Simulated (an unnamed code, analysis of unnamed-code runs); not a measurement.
**V_Ga (0) in a 80-atom cell of Ga2O3 (R-3c)**

One charge state (0) of a vacancy in Ga2O3 (R-3c), run in a cell of 80 host atoms with 1 Ga taken out.

Main program and level: unnamed code; plane-wave PAW DFT, PBE; relaxation and single points of a defect supercell.

## Step 1: The structure

The cell holds 79 atoms: 31 Ga and 48 O. Cell: a = 10.798 Å, b = 10.798 Å, c = 10.798 Å, α = 55.9°, β = 55.9°, γ = 55.9°. It derives from Ga2O3 (space group R-3c). Nearest the centre at fractional (0.572, 0.572, 0.572): O35 at 1.95 Å, O66 at 1.95 Å, O57 at 1.95 Å, O39 at 2.10 Å, O68 at 2.10 Å, O60 at 2.10 Å, Ga73 at 2.88 Å, Ga11 at 2.98 Å.

Coordinates:

```xyz
79
Lattice="5.0580 2.9202 9.0826 -5.0580 2.9202 9.0826 0.0000 -5.8404 9.0826" Properties=species:S:1:pos:R:3 pbc="T T T"
Ga    0.0000    0.0000   11.6599
Ga    0.0000    0.0000    8.7760
Ga    0.0000    0.0000    1.9640
Ga    0.0000    0.0000    4.8480
O     0.7665    1.5925    5.6766
O     0.9959   -1.4601    5.6766
O    -1.7624   -0.1324    5.6766
O    -0.7665   -1.5925    7.9473
O     1.7624    0.1324    7.9473
O    -0.9959    1.4601    7.9473
Ga    0.0000   -2.9202   16.2012
Ga    0.0000   -2.9202   13.3173
Ga    0.0000   -2.9202    6.5053
Ga    0.0000   -2.9202    9.3893
O     0.7665   -1.3277   10.2179
O     0.9959   -4.3803   10.2179
O    -1.7624   -3.0526   10.2179
O    -0.7665   -4.5127   12.4886
O     1.7624   -2.7878   12.4886
O    -0.9959   -1.4601   12.4886
Ga   -2.5290    1.4601   16.2012
Ga   -2.5290    1.4601   13.3173
Ga   -2.5290    1.4601    6.5053
Ga   -2.5290    1.4601    9.3893
O    -1.7624    3.0526   10.2179
O    -1.5331    0.0000   10.2179
O    -4.2914    1.3277   10.2179
O    -3.2955   -0.1324   12.4886
O    -0.7665    1.5925   12.4886
O    -3.5249    2.9202   12.4886
Ga   -2.5290   -1.4601   20.7425
Ga   -2.5290   -1.4601   17.8586
Ga   -2.5290   -1.4601   11.0466
Ga   -2.5290   -1.4601   13.9306
O    -1.7624    0.1324   14.7593
O    -1.5331   -2.9202   14.7593
O    -4.2914   -1.5925   14.7593
O    -3.2955   -3.0526   17.0299
O    -0.7665   -1.3277   17.0299
O    -3.5249    0.0000   17.0299
Ga    2.5290    1.4601   16.2012
Ga    2.5290    1.4601   13.3173
Ga    2.5290    1.4601    6.5053
Ga    2.5290    1.4601    9.3893
O     3.2955    3.0526   10.2179
O     3.5249    0.0000   10.2179
O     0.7665    1.3277   10.2179
O     1.7624   -0.1324   12.4886
O     4.2914    1.5925   12.4886
O     1.5331    2.9202   12.4886
Ga    2.5290   -1.4601   20.7425
Ga    2.5290   -1.4601   17.8586
Ga    2.5290   -1.4601   11.0466
Ga    2.5290   -1.4601   13.9306
O     3.2955    0.1324   14.7593
O     3.5249   -2.9202   14.7593
O     0.7665   -1.5925   14.7593
O     1.7624   -3.0526   17.0299
O     4.2914   -1.3277   17.0299
O     1.5331    0.0000   17.0299
Ga    0.0000    2.9202   20.7425
Ga    0.0000    2.9202   17.8586
Ga    0.0000    2.9202   11.0466
Ga    0.0000    2.9202   13.9306
O     0.7665    4.5127   14.7593
O     0.9959    1.4601   14.7593
O    -1.7624    2.7878   14.7593
O    -0.7665    1.3277   17.0299
O     1.7624    3.0526   17.0299
O    -0.9959    4.3803   17.0299
Ga    0.0000    0.0000   25.2838
Ga    0.0000    0.0000   22.3999
Ga    0.0000    0.0000   18.4719
O     0.7665    1.5925   19.3006
O     0.9959   -1.4601   19.3006
O    -1.7624   -0.1324   19.3006
O    -0.7665   -1.5925   21.5712
O     1.7624    0.1324   21.5712
O    -0.9959    1.4601   21.5712
```

Known beforehand: the electronic dielectric constant, (4.48, 4.48, 4.34), and the static one, (13.08, 13.08, 18.82), from a response run on this crystal (DFPT, PBEsol) at that run's own cell.

The cell's shortest repeat is 10.1 Å.

Spin is on, and the cell's moment is fixed at 3 μB.

## Step 2: Relaxation, PBE

Each atom starts 0.05 Å or so off its site in a random direction: a symmetric start keeps its symmetry, and would miss off-centre moves and Jahn–Teller distortions. Forces are taken at the zone centre alone. The moment is locked at 3 μB to get this spin state; other moments, where tried, are runs of their own.

q0_M3.relax_smeared/input.yaml reads:

```yaml
crystal:
  lattice:
    - [2.52897545, 1.46010467, 4.54130801]
    - [-2.52897545, 1.46010467, 4.54130801]
    - [0.0, -2.92020929, 4.54130802]
  atoms:
    - { symbol: Ga, position: [0.85584135, 0.85584135, 0.85584135] }
    - { symbol: Ga, position: [0.64415865, 0.64415865, 0.64415865] }
    - { symbol: Ga, position: [0.14415865, 0.14415865, 0.14415865] }
    - { symbol: Ga, position: [0.35584135, 0.35584135, 0.35584135] }
    - { symbol: O, position: [0.75, 0.44690031, 0.05309969] }
    - { symbol: O, position: [0.44690031, 0.05309969, 0.75] }
    - { symbol: O, position: [0.05309969, 0.75, 0.44690031] }
    - { symbol: O, position: [0.25, 0.55309969, 0.94690031] }
    - { symbol: O, position: [0.94690031, 0.25, 0.55309969] }
    - { symbol: O, position: [0.55309969, 0.94690031, 0.25] }
  supercell: [2, 2, 2]
  defects: [{ vacancy: 72 }]
basis:
  ecutwfc: 420
  xc_grid: 2
hamiltonian:
  xc: pbe
  pseudopotentials: { kind: paw, paw: { folder: soft_1 } }
kpoints:
  mp_grid: { grid: [1, 1, 1] }
magnetization:
  spin_polarized: true
  initial_magnetization: 3
  spin_locking: { lock_magnetization: hard }
scf:
  occupations: { method: fermi_dirac, width: 0.01 }
  max_iter: 80
output:
  forces: true
  charged_corrections:
    epsilon: [4.48, 4.48, 4.34]
    static_epsilon: [13.08, 13.08, 18.82]
relax:
  f_tol: 0.01
  max_steps: 80
  random_displacement: { amplitude: 0.05, seed: 4986 }
checkpoint:
  write: "../q0_M3.relax_smeared.run"
  compress: false
  write_wavefunctions: true
  write_every: 100000
```

Run with:

```sh
> dft run input.yaml --threads 4 --pin off --max-ram 11304MiB --backend cpu --events-out ev --progress --plain --runs-dir out
```

Numbers of over 12 decimals in the logs are rounded to 6 here.

The program printed:

```text
[... repeated set-up lines and file paths are left out, and long positions are rounded to six places ...]
Engine: dft, aarch64-unknown-linux-gnu
Pseudopotentials: kind: paw
Pseudopotential: Ga, paw, valence charge 13, recommended cutoff 420 eV (normal), soft_1/Ga.paw
Pseudopotential: O, paw, valence charge 6, recommended cutoff 420 eV (normal), soft_1/O.paw
Functional definition: PBE
  parameter kappa = 0.804
  parameter beta = 0.066725
  exchange = pbe_x(kappa = kappa, mu = beta*pi^2/3)
  correlation = pbe_c(beta = beta)
Crystal: 79 atoms, lattice volume = 804.916 Å³
Basis set: ecut = 420 eV, 15679 PW (Γ), exchange–correlation on 150×150×150 points (8 copies of the dense FFT grid, shifted against one another)
Bands: 426, of which v1, the nominal top of the filled ones, is band 346 counted from 1 (345 counted from 0)
Symmetry: 1 space group operations
k-points: 1
Non-local potential: Ga, projectors of the file, l = 0: 2, l = 1: 2, l = 2: 3, l = 3: 1
Non-local potential: O, projectors of the file, l = 0: 2, l = 1: 2, l = 2: 1
PAW form: soft (Blöchl's): semilocal exchange-correlation on the pseudo side does not see the compensation charge
PAW one-centre angular grid: Ga, 590 points (default); XC on 64 Gauss nodes
PAW one-centre angular grid: O, 110 points (default); XC on 64 Gauss nodes
Initial density: superposition of atomic densities (chi_scale 0.1, normalization cell, long waves kept (reshape's long-wave potential 0.44 eV rms))
Starting moments: Σ|m| = 3 μB on 79 of 79 sites
Initial wavefunctions: pseudopotential atomic-orbital guess
Functional: x = pbe(κ = 0.804, μ = 0.219515), c = pbe(β = 0.066725)
SCF iter   1: F=—  HF=-144542.553013 eV  |F-HF|=—  |Δ(HF+E_count)|=         —  Δρ=7.02e-2 (↑5.78e-2 ↓7.02e-2)  dr2=6.38e1  dr2_m=1.99e0  M=3.000 μB ∫|m|=3.164 μB  β_m=0.30  ethr=3.10e-3  ⟨swp⟩=5.0  Hψ=2688  notcnv=0  defer=72
preconditioner: auto → Resta (q_TF=auto, 2.660 Å⁻¹)  ε∞=4.4  [insulator: Δε(μ)=0.208 eV  Ē_g=18.564 eV  σ=0.010 eV  W_gap=1.00  n_scr=276 (ndim 8)  ℏωp=34.4 eV  f_vac=0.003  D(μ)=0.01/eV (n_scr^D=0)  ε∞_Penn≈4.4]
spin=Collinear: Resta preconditioning applied to the charge; magnetization (m = ρ↑ − ρ↓) channel mixes plain (no charge-response kernel on spin).
SCF iter   2: F=—  HF=-144532.678560 eV  |F-HF|=—  |Δ(HF+E_count)|=    9.87e0  Δρ=5.13e-2 (↑3.93e-2 ↓5.13e-2)  dr2=3.42e1  dr2_m=1.69e0  M=3.000 μB ∫|m|=3.188 μB  β_m=0.47  ethr=3.10e-3  ⟨swp⟩=3.0  Hψ=1637  notcnv=0  defer=151
SCF iter   3: F=—  HF=-144528.674253 eV  |F-HF|=—  |Δ(HF+E_count)|=    4.00e0  Δρ=4.20e-2 (↑2.31e-2 ↓4.20e-2)  dr2=2.72e1  dr2_m=1.67e0  M=3.000 μB ∫|m|=3.253 μB  β_m=0.51  ethr=3.10e-3  ⟨swp⟩=2.5  Hψ=1590  notcnv=0  defer=151
SCF iter   4: F=—  HF=-144525.274029 eV  |F-HF|=—  |Δ(HF+E_count)|=    3.40e0  Δρ=3.24e-2 (↑8.79e-3 ↓3.24e-2)  dr2=1.44e1  dr2_m=1.39e0  M=3.000 μB ∫|m|=3.322 μB  β_m=0.44  ethr=3.10e-3  ⟨swp⟩=4.0  Hψ=1331  notcnv=0  defer=151
SCF iter   5: F=—  HF=-144523.955947 eV  |F-HF|=—  |Δ(HF+E_count)|=    1.32e0  Δρ=2.03e-2 (↑4.42e-3 ↓2.03e-2)  dr2=5.47e0  dr2_m=7.02e-1  M=3.000 μB ∫|m|=3.300 μB  β_m=0.47  ethr=2.08e-3  ⟨swp⟩=2.0  Hψ=1589  notcnv=0  defer=150
SCF iter   6: F=—  HF=-144523.891784 eV  |F-HF|=—  |Δ(HF+E_count)|=   6.42e-2  Δρ=1.68e-2 (↑2.74e-3 ↓1.68e-2)  dr2=3.69e0  dr2_m=4.52e-1  M=3.000 μB ∫|m|=3.302 μB  β_m=0.38  ethr=7.91e-4  ⟨swp⟩=2.5  Hψ=863  notcnv=0  defer=148
SCF iter   7: F=—  HF=-144523.810517 eV  |F-HF|=—  |Δ(HF+E_count)|=   8.13e-2  Δρ=1.29e-2 (↑2.19e-3 ↓1.29e-2)  dr2=1.88e0  dr2_m=2.71e-1  M=3.000 μB ∫|m|=3.287 μB  β_m=0.37  ethr=5.34e-4  ⟨swp⟩=2.0  Hψ=743  notcnv=0  defer=148
SCF iter   8: F=—  HF=-144523.846269 eV  |F-HF|=—  |Δ(HF+E_count)|=   3.58e-2  Δρ=9.49e-3 (↑1.71e-3 ↓9.49e-3)  dr2=9.28e-1  dr2_m=1.59e-1  M=3.000 μB ∫|m|=3.285 μB  β_m=0.32  ethr=2.71e-4  ⟨swp⟩=3.5  Hψ=864  notcnv=0  defer=146
SCF iter   9: F=—  HF=-144523.859672 eV  |F-HF|=—  |Δ(HF+E_count)|=   1.34e-2  Δρ=7.60e-3 (↑1.16e-3 ↓7.60e-3)  dr2=6.39e-1  dr2_m=1.03e-1  M=3.000 μB ∫|m|=3.292 μB  β_m=0.37  ethr=1.34e-4  ⟨swp⟩=2.5  Hψ=722  notcnv=0  defer=146
SCF iter  10: F=—  HF=-144523.886583 eV  |F-HF|=—  |Δ(HF+E_count)|=   2.69e-2  Δρ=9.20e-3 (↑8.14e-4 ↓9.20e-3)  dr2=9.87e-1  dr2_m=1.46e-1  M=3.000 μB ∫|m|=3.302 μB  β_m=0.27  ethr=9.25e-5  ⟨swp⟩=3.0  Hψ=757  notcnv=0  defer=146
SCF iter  11: F=—  HF=-144523.869228 eV  |F-HF|=—  |Δ(HF+E_count)|=   1.74e-2  Δρ=3.37e-3 (↑5.15e-4 ↓3.37e-3)  dr2=9.78e-2  dr2_m=2.32e-2  M=3.000 μB ∫|m|=3.304 μB  β_m=0.36  ethr=9.25e-5  ⟨swp⟩=2.0  Hψ=853  notcnv=0  defer=146
SCF iter  12: F=—  HF=-144523.868374 eV  |F-HF|=—  |Δ(HF+E_count)|=   8.55e-4  Δρ=9.98e-4 (↑4.19e-4 ↓9.98e-4)  dr2=5.70e-3  dr2_m=2.41e-3  M=3.000 μB ∫|m|=3.301 μB  β_m=0.51  ethr=1.42e-5  ⟨swp⟩=4.0  Hψ=1027  notcnv=0  defer=146
SCF iter  13: F=—  HF=-144523.871473 eV  |F-HF|=—  |Δ(HF+E_count)|=   3.10e-3  Δρ=2.23e-3 (↑1.69e-4 ↓2.23e-3)  dr2=4.80e-2  dr2_m=9.33e-3  M=3.000 μB ∫|m|=3.303 μB  β_m=0.51  ethr=8.25e-7  ⟨swp⟩=2.0  Hψ=1325  notcnv=0  defer=146
SCF iter  14: F=—  HF=-144523.871213 eV  |F-HF|=—  |Δ(HF+E_count)|=   2.60e-4  Δρ=8.90e-4 (↑1.49e-4 ↓8.90e-4)  dr2=7.77e-3  dr2_m=1.36e-3  M=3.000 μB ∫|m|=3.301 μB  β_m=0.51  ethr=8.25e-7  ⟨swp⟩=3.0  Hψ=1336  notcnv=0  defer=146
SCF iter  15: F=—  HF=-144523.871340 eV  |F-HF|=—  |Δ(HF+E_count)|=   1.27e-4  Δρ=9.88e-4 (↑9.63e-5 ↓9.88e-4)  dr2=1.06e-2  dr2_m=1.72e-3  M=3.000 μB ∫|m|=3.301 μB  β_m=0.53  ethr=8.25e-7  ⟨swp⟩=2.0  Hψ=1019  notcnv=0  defer=146
SCF iter  16: F=—  HF=-144523.871753 eV  |F-HF|=—  |Δ(HF+E_count)|=   4.13e-4  Δρ=1.70e-3 (↑9.55e-5 ↓1.70e-3)  dr2=2.99e-2  dr2_m=5.00e-3  M=3.000 μB ∫|m|=3.303 μB  β_m=0.33  ethr=8.25e-7  ⟨swp⟩=2.0  Hψ=1314  notcnv=0  defer=146  recentre
SCF iter  17: F=—  HF=-144523.871157 eV  |F-HF|=—  |Δ(HF+E_count)|=   5.96e-4  Δρ=3.39e-4 (↑4.39e-5 ↓3.39e-4)  dr2=1.02e-3  dr2_m=2.16e-4  M=3.000 μB ∫|m|=3.303 μB  β_m=0.33  ethr=8.25e-7  ⟨swp⟩=2.0  Hψ=1032  notcnv=0  defer=146
SCF iter  18: F=—  HF=-144523.871452 eV  |F-HF|=—  |Δ(HF+E_count)|=   2.94e-4  Δρ=2.06e-4 (↑2.41e-5 ↓2.06e-4)  dr2=4.21e-4  dr2_m=8.07e-5  M=3.000 μB ∫|m|=3.303 μB  β_m=0.28  ethr=1.47e-7  ⟨swp⟩=1.0  Hψ=852  notcnv=0  defer=146
SCF iter  19: F=—  HF=-144523.871439 eV  |F-HF|=—  |Δ(HF+E_count)|=   1.30e-5  Δρ=8.13e-5 (↑3.03e-5 ↓8.13e-5)  dr2=4.83e-5  dr2_m=1.48e-5  M=3.000 μB ∫|m|=3.303 μB  β_m=0.36  ethr=6.10e-8  ⟨swp⟩=2.0  Hψ=1015  notcnv=0  defer=146
[...]
relax step   5: F+E_penalty+E_count = -144526.19294703 eV  Δ(F+E_penalty+E_count) = -7.037e-3 eV  max|allowed force component| = 6.905e-2 eV/Å  Δτ_max = 0.0215 Å  (14 SCF iters, dr2 threshold 9.31e-7 eV, accepted)
relax step   6: F+E_penalty+E_count = -144526.19560483 eV  Δ(F+E_penalty+E_count) = -2.658e-3 eV  max|allowed force component| = 2.355e-2 eV/Å  Δτ_max = 0.0095 Å  (14 SCF iters, dr2 threshold 1.20e-6 eV, accepted)
relax step   7: F+E_penalty+E_count = -144526.19594671 eV  Δ(F+E_penalty+E_count) = -3.419e-4 eV  max|allowed force component| = 1.784e-2 eV/Å  Δτ_max = 0.0044 Å  (14 SCF iters, accepted)
SCF iter   1: F=—  HF=-144526.195855 eV  |F-HF|=—  |Δ(HF+E_count)|=         —  Δρ=3.85e-4 (↑1.90e-4 ↓3.85e-4)  dr2=1.48e-3  dr2_m=1.97e-4  M=3.000 μB ∫|m|=3.321 μB  β_m=0.30  ethr=1.36e-6  ⟨swp⟩=4.0  Hψ=2074  notcnv=0  defer=140
SCF iter   2: F=—  HF=-144526.195946 eV  |F-HF|=—  |Δ(HF+E_count)|=   9.07e-5  Δρ=7.23e-4 (↑1.44e-4 ↓7.23e-4)  dr2=5.92e-3  dr2_m=8.24e-4  M=3.000 μB ∫|m|=3.321 μB  β_m=0.22  ethr=2.15e-7  ⟨swp⟩=2.0  Hψ=1007  notcnv=0  defer=140  recentre
SCF iter   3: F=—  HF=-144526.195776 eV  |F-HF|=—  |Δ(HF+E_count)|=   1.70e-4  Δρ=1.99e-4 (↑1.30e-4 ↓1.99e-4)  dr2=3.66e-4  dr2_m=4.23e-5  M=3.000 μB ∫|m|=3.320 μB  β_m=0.30  ethr=2.15e-7  ⟨swp⟩=2.0  Hψ=1096  notcnv=0  defer=140
SCF iter   4: F=—  HF=-144526.195732 eV  |F-HF|=—  |Δ(HF+E_count)|=   4.38e-5  Δρ=4.51e-5 (↑2.09e-5 ↓4.51e-5)  dr2=2.44e-5  dr2_m=2.88e-6  M=3.000 μB ∫|m|=3.320 μB  β_m=0.28  ethr=5.30e-8  ⟨swp⟩=2.0  Hψ=963  notcnv=0  defer=140
SCF iter   5: F=—  HF=-144526.196003 eV  |F-HF|=—  |Δ(HF+E_count)|=   2.72e-4  Δρ=2.37e-5 (↑1.04e-5 ↓2.37e-5)  dr2=6.81e-6  dr2_m=9.96e-7  M=3.000 μB ∫|m|=3.320 μB  β_m=0.33  ethr=3.53e-9  ⟨swp⟩=2.0  Hψ=1180  notcnv=0  defer=140
SCF iter   6: F=—  HF=-144526.196007 eV  |F-HF|=—  |Δ(HF+E_count)|=   3.49e-6  Δρ=5.13e-5 (↑8.01e-6 ↓5.13e-5)  dr2=3.02e-5  dr2_m=4.32e-6  M=3.000 μB ∫|m|=3.320 μB  β_m=0.26  ethr=9.86e-10  ⟨swp⟩=2.0  Hψ=1352  notcnv=0  defer=140  recentre
SCF iter   7: F=—  HF=-144526.196007 eV  |F-HF|=—  |Δ(HF+E_count)|=   1.00e-7  Δρ=1.68e-5 (↑5.37e-6 ↓1.68e-5)  dr2=3.37e-6  dr2_m=4.86e-7  M=3.000 μB ∫|m|=3.320 μB  β_m=0.30  ethr=9.86e-10  ⟨swp⟩=2.0  Hψ=1352  notcnv=0  defer=140
SCF iter   8: F=—  HF=-144526.196008 eV  |F-HF|=—  |Δ(HF+E_count)|=   8.87e-7  Δρ=4.63e-6 (↑1.86e-6 ↓4.63e-6)  dr2=3.01e-7  dr2_m=3.39e-8  M=3.000 μB ∫|m|=3.320 μB  β_m=0.29  ethr=4.88e-10  ⟨swp⟩=2.0  Hψ=1047  notcnv=0  defer=140
iter 9 did not close the SCF: its close was put off for a magnetic moment that had not settled (scf_convergence_deferred on its scf_iter line)
SCF iter   9: F=-144526.196008 eV  HF=-144526.196008 eV  |F-HF|=2.30e-9  |Δ(HF+E_count)|=   2.78e-8  Δρ=2.05e-6 (↑1.24e-6 ↓2.05e-6)  dr2=5.68e-8  dr2_m=7.60e-9  M=3.000 μB ∫|m|=3.320 μB  β_m=0.43  ethr=1.45e-11  ⟨swp⟩=3.0  Hψ=2231  notcnv=0
SCF iter  10: F=-144526.196008 eV  HF=-144526.196008 eV  |F-HF|=1.63e-9  |Δ(HF+E_count)|=   9.95e-9  Δρ=1.45e-6 (↑7.17e-7 ↓1.45e-6)  dr2=2.83e-8  dr2_m=3.80e-9  M=3.000 μB ∫|m|=3.320 μB  ethr=8.22e-12  ⟨swp⟩=1.0  Hψ=1910  notcnv=0
SCF 8 converged in 10 iterations: F = -144526.196008 eV  dr2 = 2.83e-8
relax step   8: F+E_penalty+E_count = -144526.19600784 eV  Δ(F+E_penalty+E_count) = -6.113e-5 eV  max|allowed force component| = 9.962e-3 eV/Å  Δτ_max = 0.0027 Å  (10 SCF iters, accepted)
NSCF: frozen V_eff on 1 k-points
the band table was solved once a step of the walk had ended and its energy, with any forces and stress, was formed, with the checks that follow a solve (3002 applications of the Hamiltonian). They found nothing against the state; [...]
SCF converged after 10 iterations
Stability checked in part: among states of this total moment the steps that led to this state did not find it unstable. No probe was made; neither looks for a lower state of another moment (fixed_total_moment; see scf.lower_state_search)
Magnetization: 3.0000 μB (347.0000 up, 344.0000 down)
Absolute magnetization: 3.3156 μB (∫|ρ↑−ρ↓|, with the PAW one-centre terms)
Spin contamination: 0.0093 ħ² per cell (⟨S²⟩ above its minimum at these occupations)
Per-site moments (μB) at R_I (Å): [(-0.000144744, 0.804459), (-0.000141805, 0.803940), (-8.12848950865659e-5, 0.800144), [... 76 left out ...]
Free energy (F): -144526.196008 eV
Harris-Foulkes:  -144526.196008 eV  (|F-HF|=1.63e-9)
Internal energy: -144526.193417 eV  (E = F + TS)
E sigma→0 (E₀):  -144526.194712 eV
Entropy (-TS):   -0.002591 eV (-0.033 meV/atom)
Fermi energy:    8.353486 (↑ 9.423930, ↓ 8.353486) eV
--- Per-component energies (eV) ---
  E_band       = -548.851547
  E_kinetic    = 11564.543545
  E_local      = -53218.266477  (includes V_loc(G=0)·N_el)
  E_nonlocal   = -159.948670
  E_hartree    = 31295.181408
  E_xc         = -5341.014512
  E_vxc        = -6058.800941  (∫ρ·V_xc dr)
  E_paw        = -69876.134062  (= ΣΔE_a)
  E_vpaw       = -15266.771516  (= ΣTr[D̂ρ^β])
  E_aug_tail   = 0.030328  (compensation charges beyond the density's cutoff)
  E_ewald      = -58790.584977
  E_smearing   = -0.002591  (= −TS)
  E_closure    = -0.000000  (closes the sum)
  Σ components = -144526.196008   (vs F -144526.196008, Δ=0.00e0)
--- Forces (eV/Å), atoms counted from 1 ---
  atom   1  Ga     0.00093756    -0.00001576     0.00045888
  atom   2  Ga    -0.00127418    -0.00145514    -0.00266058
  [... 8 atoms left out ...]
  atom  11  Ga     0.00216995     0.00299403    -0.00073488
  [... 9 atoms left out ...]
  atom  21  Ga     0.00086005    -0.00232906    -0.00315059
  [... 13 atoms left out ...]
  atom  35  O      0.00403734    -0.00031729     0.00133661
  [... 3 atoms left out ...]
  atom  39  O     -0.00244816     0.00205456     0.00094072
  [... 1 atom left out ...]
  atom  41  Ga    -0.00038941    -0.00067067    -0.00164491
  [... 15 atoms left out ...]
  atom  57  O     -0.00036938     0.00269984     0.00033946
  [... 2 atoms left out ...]
  atom  60  O      0.00109277    -0.00138464     0.00071908
  [... 5 atoms left out ...]
  atom  66  O     -0.00375161    -0.00141677     0.00017993
  [... 1 atom left out ...]
  atom  68  O      0.00059898     0.00690989     0.00370820
  [... 4 atoms left out ...]
  atom  73  Ga    -0.00063379    -0.00379100    -0.00911553
  [... 6 atoms left out ...]
  max |Σ_I F_I| component: 2.11e-5 eV/Å
--- Band table (eV) ---
  k-point 0 ↑: bands = ["-10.5020", "-9.7626", "-9.7621", "-9.7479", [... 418 left out ...] "19.9112", "20.0465", "20.0467", "20.1142"]
  k-point 0 ↓: bands = ["-10.4347", "-9.6855", "-9.6254", "-9.6033", [... 418 left out ...] "19.9404", "20.0657", "20.0660", "20.1310"]
--- Relaxed structure (8 steps of the walk, 8 accepted, 0 SCFs on fresh bases) ---
  F+E_penalty+E_count = -144526.19600784 eV   max|allowed force component| = 9.962e-3 eV/Å
  atoms:
    - { symbol: Ga, position: [0.428883, 0.427590, 0.428648] }
    - { symbol: Ga, position: [0.322094, 0.320787, 0.321875] }
    [... 8 atoms left out ...]
    - { symbol: Ga, position: [0.431288, 0.435864, 0.918391] }
    [... 9 atoms left out ...]
    - { symbol: Ga, position: [0.437233, 0.917258, 0.431122] }
    [... 13 atoms left out ...]
    - { symbol: O, position: [0.357618, 0.742718, 0.521605] }
    [... 3 atoms left out ...]
    - { symbol: O, position: [0.466686, 0.631988, 0.787275] }
    [... 1 atom left out ...]
    - { symbol: Ga, position: [0.918567, 0.430013, 0.436986] }
    [... 15 atoms left out ...]
    - { symbol: O, position: [0.521773, 0.356366, 0.743777] }
    [... 2 atoms left out ...]
    - { symbol: O, position: [0.787438, 0.465387, 0.633102] }
    [... 5 atoms left out ...]
    - { symbol: O, position: [0.744028, 0.520437, 0.357431] }
    [... 1 atom left out ...]
    - { symbol: O, position: [0.633336, 0.786047, 0.466490] }
    [... 4 atoms left out ...]
    - { symbol: Ga, position: [0.671634, 0.670312, 0.671316] }
    [... 6 atoms left out ...]
```

Run time: 4.6 min. Hardware: 4 threads of Arm Neoverse V1, shared host; peak memory 2.3 GiB.

Step by step:

```tsv
step	energy less that of the first step (eV)	largest force component (eV/Å)
1	0.0000	2.2705
2	-1.5453	1.4515
3	-2.2763	0.2435
4	-2.3145	0.1221
5	-2.3215	0.0691
6	-2.3242	0.0236
7	-2.3245	0.0178
8	-2.3246	0.0100
```

The atoms that moved most (Å, from the sites as typed, ahead of the random displacement, the mean shift of all atoms taken out):

```tsv
atom	dx	dy	dz	length
O66	0.128	0.147	-0.032	0.198
O35	-0.192	0.037	-0.032	0.198
O57	0.063	-0.185	-0.032	0.198
Ga73	0.000	0.001	-0.190	0.190
O39	-0.076	-0.059	0.095	0.136
O60	0.089	-0.037	0.095	0.135
O68	-0.012	0.095	0.095	0.135
Ga21	0.094	-0.020	0.013	0.097
```

The largest force component ends at 0.0100 eV/Å, within the tolerance of 0.01 eV/Å. The energy fell by 2.32 eV, counted from the randomly displaced start.

The atoms nearest to the centre after the run:

```tsv
atom	distance (Å)
O35	2.134
O66	2.142
O57	2.145
O68	2.233
O39	2.237
O60	2.243
Ga73	2.698
Ga21	2.891
Ga11	2.901
Ga41	2.902
```

[end of part 1 of 2]

[Logs are printed without paths, hosts, clocks, repeated set-up lines and the standing remarks that a program may print on its own settings, such as how far it seeks lower states.]

[Hosts, paths, dates, database ids (printed as entryN), source tags and the programs' standing remarks are cut or masked in the printed files.]

[A defect's name tells the site on which it was built; relaxed atoms can leave that site.]

[For some hosts the program warned that the k-mesh of the response run may be too coarse for force constants and the static dielectric constant; such warnings are not shown here.]
